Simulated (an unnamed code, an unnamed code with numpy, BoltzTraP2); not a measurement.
# GaN: deformation potentials from strained cells, part 2 of 2

Wanted: volume and shear deformation potentials of GaN, with elastic constants from the same runs. The cell was relaxed beforehand at this level; its volume lies 3.4 % under that of the starting entry.

unnamed code; DFT LDA, scalar-relativistic, plane waves, PAW.

So far. Step 6 (Strained cell: along z, +0.5 %): At this level the gap is 1.91 eV on the k-mesh of the self-consistent run, which can miss the band edges. Step 7 (Strained cell: along z, -0.5 %): The run ends at a pressure of 1.01 GPa.

## Step 8: Strained cell: shear along [111], +0.5 %

A shear along [111] gives the trigonal potential and C44. The ions follow it, since the sublattices can shift against each other.

The cell differs from the one that the last finished run ended in (a 3.143 → 3.166 Å, b 3.143 → 3.166 Å, c 3.150 → 3.166 Å, α 59.9 → 59.3°, β 59.9 → 59.3°, γ 60.2 → 59.3°).

input.yaml reads:

```yaml
crystal:
  lattice:
    - [0.0222770083, 2.2388393381, 2.2388393381]
    - [2.2388393381, 0.0222770083, 2.2388393381]
    - [2.2388393381, 2.2388393381, 0.0222770083]
  atoms:
    - { symbol: Ga, position: [0.0, 0.0, 0.0] }
    - { symbol: "N", position: [0.25, 0.25, 0.25] }
kpoints:
  mp_grid: { grid: [8, 8, 8] }
hamiltonian:
  xc: lda
scf:
  occupations: { method: gaussian, width: 0.01 }
  n_extra_bands: 8
output:
  forces: true
  stress: true
  eigenvalues: true
  eigenstates: { kpoints: [[0.0, 0.0, 0.0], [0.0, 0.0, 0.0]] }
  write_potential: true
  volumetric_format: npy
relax:
  adjacent_minimum: "off"
  f_tol: 0.002
  max_steps: 30
```

Command:

```console
> dft run input.yaml --threads 2 --pin off --max-ram 5120MiB --backend cpu --events-out ev --progress --plain --runs-dir out
```

Numbers of over 12 decimals in the logs are rounded to 6 here.

The log of the run:

```text
[...]
k-point 64: bands = [... 5 lower, -2.1311, 2.4057, 8.8644, 8.8644, 14.7318, 18.5224, 20.3637, 20.3637, ... 4 higher]
--- Relaxed structure (4 steps of the walk, 4 accepted, 0 SCFs on fresh bases) ---
  F+E_penalty+E_count = -4082.07963820 eV   max|allowed force component| = 6.774e-5 eV/Å
  atoms:
    - { symbol: Ga, position: [0.000752646, 0.000752646, 0.000752646] }
    - { symbol: N, position: [0.249247, 0.249247, 0.249247] }
[key lines of the parts left out:]
SCF converged after 6 iterations
Free energy (F): -4082.079638 eV
Fermi energy:    10.811017 eV
P = ⅓ Tr σ = 0.0007 GPa (0.007 kbar)
```

Wall time 5.8 s (2 threads of Arm Neoverse V1, shared host); peak memory 0.3 GiB; 11 s of CPU time.

From the run's Fermi level; bands 1 to 9 are filled. Levels at the listed points:

| k1 | k2 | k3 | band 7 (eV) | band 8 (eV) | band 9 (eV) | band 10 (eV) | band 11 (eV) | band 12 (eV) |
| --- | --- | --- | --- | --- | --- | --- | --- | --- |
| 0 | 0 | 0 | -1.063 | -0.957 | -0.957 | 0.9569 | 9.118 | 9.457 |
| 0 | 0 | 0 | -1.063 | -0.957 | -0.957 | 0.9569 | 9.118 | 9.457 |

The relaxation ends 0.4 meV an atom lower, with a largest force component of 6.8e-5 eV/Å.

## Step 9: Strained cell: shear along [111], -0.5 %

The same strain reversed: the difference of the two runs gives the linear term.

The cell differs from the one that the last finished run ended in (a 3.166 → 3.135 Å, b 3.166 → 3.135 Å, c 3.166 → 3.135 Å, α 59.3 → 60.7°, β 59.3 → 60.7°, γ 59.3 → 60.7°).

input.yaml, the sections that differ from step 8:

```yaml
crystal:
  lattice:
    - [-0.0222770083, 2.2165623297, 2.2165623297]
    - [2.2165623297, -0.0222770083, 2.2165623297]
    - [2.2165623297, 2.2165623297, -0.0222770083]
  atoms:
    - { symbol: Ga, position: [0.0, 0.0, 0.0] }
    - { symbol: "N", position: [0.25, 0.25, 0.25] }
# kpoints, hamiltonian, scf, output, relax: as in step 8
```

The log of the run:

```text
[...]
Crystal: 2 atoms, lattice volume = 22.109 Å³
Basis set: ecut = 420 eV, 411 PW (Γ)
Bands: 17, of which v1, the nominal top of the filled ones, is band 9 counted from 1 (8 counted from 0)
Symmetry: 6 space group operations
[...]
k-points: 65 of 512 (time reversal used)
[...]
k-point 64: bands = [... 5 lower, -2.0044, 2.5304, 8.7251, 8.7251, 14.4452, 18.6398, 20.0357, 20.0357, ... 4 higher]
--- Relaxed structure (4 steps of the walk, 4 accepted, 0 SCFs on fresh bases) ---
  F+E_penalty+E_count = -4082.07971428 eV   max|allowed force component| = 1.773e-3 eV/Å
  atoms:
    - { symbol: Ga, position: [-0.000780911, -0.000780911, -0.000780911] }
    - { symbol: N, position: [0.250781, 0.250781, 0.250781] }
[key lines of the parts left out:]
SCF converged after 6 iterations
Free energy (F): -4082.079714 eV
Fermi energy:    10.826895 eV
P = ⅓ Tr σ = 0.0014 GPa (0.014 kbar)
```

Elapsed: 6.1 s, on 2 threads; peak memory 0.3 GiB; 12 s of CPU time.

From the run's Fermi level; bands 1 to 9 are filled. Levels at the listed points:

| k1 | k2 | k3 | band 7 (eV) | band 8 (eV) | band 9 (eV) | band 10 (eV) | band 11 (eV) | band 12 (eV) |
| --- | --- | --- | --- | --- | --- | --- | --- | --- |
| 0 | 0 | 0 | -1.041 | -1.041 | -0.9414 | 0.9414 | 9.21 | 9.21 |
| 0 | 0 | 0 | -1.041 | -1.041 | -0.9414 | 0.9414 | 9.21 | 9.21 |

The relaxation ends 0.5 meV an atom lower, with a largest force component of 0.0018 eV/Å.

## Step 10: Deformation potentials

Levels of different cells share no zero. Differences between bands need none; single edges are taken against the potential at the nuclei.

This step: DFT LDA, scalar-relativistic, plane waves, PAW (unnamed code with numpy post-processing).

This step gave:

```yaml
bulk_modulus: 202.7 GPa
conduction_volume_potential: -6.723 eV, from the electrostatic potential at the nuclei
valence_volume_potential: -0.186 eV, from the electrostatic potential at the nuclei
c11: 290.1 GPa
c12: 159.2 GPa
c44: 161.9 GPa
shear_deformation_potential_b: -1.593 eV (Bir-Pikus, valence band at Γ)
shear_deformation_potential_d: -3.954 eV (Bir-Pikus, valence band at Γ)
volume_deformation_potential_of_the_gap: -6.537 eV, dE_gap/dlnV
pressure_coefficient_of_the_gap: 32.3 meV/GPa
```

Central differences at +-0.005; hydro per unit volume strain; trig: xy = yz = xz; mean over a degenerate set; potential at the nuclei: smooth potential under a Gaussian of 0.2 Å, mean over atoms; neither reference gives absolute potentials. Deformation, by row:

| strain | band | point | kx (Å⁻¹) | ky (Å⁻¹) | kz (Å⁻¹) | dE/d(strain), from the electrostatic potential at the nuclei (eV) | the same from the deepest semicore band (eV) | lowest branch less the mean (eV) | highest branch less the mean (eV) |
| --- | --- | --- | --- | --- | --- | --- | --- | --- | --- |
| hydro | conduction | Γ | 0 | 0 | 0 | -6.723 | - | - | - |
| hydro | valence | Γ | 0 | 0 | 0 | -0.186 | - | 0 | 0 |
| zz | conduction | Γ | 0 | 0 | 0 | -6.721 | - | - | - |
| zz | valence | Γ | 0 | 0 | 0 | -0.183 | - | -3.186 | 1.593 |
| trig | conduction | Γ | 0 | 0 | 0 | -0.034 | - | - | - |
| trig | valence | Γ | 0 | 0 | 0 | -0.073 | - | -13.7 | 6.849 |

One per cent more volume, by uniform scaling, moves the gap of 1.96 eV by -65 meV.

## Step 11: What came out

| Quantity | Value |
| --- | --- |
| bulk modulus | 202.7 GPa |
| conduction volume potential | -6.723 eV, from the electrostatic potential at the nuclei |
| valence volume potential | -0.186 eV, from the electrostatic potential at the nuclei |
| C11 | 290.1 GPa |
| C12 | 159.2 GPa |
| C44 | 161.9 GPa |
| shear deformation potential b | -1.593 eV (Bir-Pikus, valence band at Γ) |
| shear deformation potential d | -3.954 eV (Bir-Pikus, valence band at Γ) |
| volume deformation potential of the gap | -6.537 eV, dE_gap/dlnV |
| pressure coefficient of the gap | 32.3 meV/GPa |

What this shows: The gap changes by -6.54 eV per unit of uniform volume strain, and by 32 meV per GPa of hydrostatic pressure. Uniform shrinking of the cell opens the gap. Differences between bands need no reference. Shifts of a single edge depend on the reference, and the one used here is not absolute. Spin–orbit coupling is left out, which can shift and split bands of the heavier elements.

[Launcher and loader lines and one remark on files are left out of these logs.]

[Logs are printed without paths, hosts, clocks, repeated set-up lines and the standing remarks that a program may print on its own settings, such as how far it seeks lower states.]

[Hosts, paths, dates, database ids (printed as entryN), source tags and the programs' standing remarks are cut or masked in the printed files.]
